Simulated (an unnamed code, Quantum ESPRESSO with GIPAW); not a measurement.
# Which form of KBr? 39K NMR of its polymorphs

All values are calculated: GIPAW with PBE, plane-wave PAW files from pslibrary 1.0.0 recipes, without spin-orbit coupling and without the macroscopic shape term, which differs by a few ppm between crystals (Quantum ESPRESSO with GIPAW, a patched development version). 

Some cells are computed entries of the Materials Project and may be hypothetical forms.

2 structures of KBr from crystal databases, some of which may be hypothetical or stable only far from ambient conditions:

| form | space group | atoms in the primitive cell | its edges (Å) | geometry | K sites |
| --- | --- | --- | --- | --- | --- |
| A | Fm-3m | 2 | 4.67, 4.67, 4.67 | as given | KBr6 (1 atom) |
| B | Pm-3m | 2 | 4.04, 4.04, 4.04 | atoms and cell relaxed | KBr8 (1 atom) |

One of them gives these 39K lines:

| σ_iso (ppm) | relative area | span (ppm) |
| --- | --- | --- |
| 1147.3 | 1 | 0.0 |

Q: Which of the structures gives this set of lines?

Form A (Fm-3m). The calculated lines of all forms:

| form | σ_iso (ppm) | relative area | span (ppm) |
| --- | --- | --- | --- |
| A | 1147.3 | 1 | 0.0 |
| B | 1178.6 | 1 | 0.0 |

What tells it apart: from B, the position, 31 ppm apart, the form with more neighbours being the more shielded.

Wall times in the study that this comes from, which may hold more runs than are used here (PBE, KBr, 2 atoms, k-mesh 6×6×6), on shared hosts:

| program | run | cutoff | hardware | wall time |
| --- | --- | --- | --- | --- |
| unnamed code | SCF and fields at the nuclei | 420 eV | 2 threads of Arm Neoverse V2 | 1.4 s |
| unnamed code | SCF and fields at the nuclei | 420 eV | 2 threads of Arm Neoverse N1 | 2.4 s |

Each time is that of one step. Some steps read the files of earlier runs, which need not all be listed here.

[Hosts, paths, dates, database ids (printed as entryN), source tags and the programs' standing remarks are cut or masked in the printed files.]

[This study's Quantum ESPRESSO runs used a patched development version (8.0dev).]
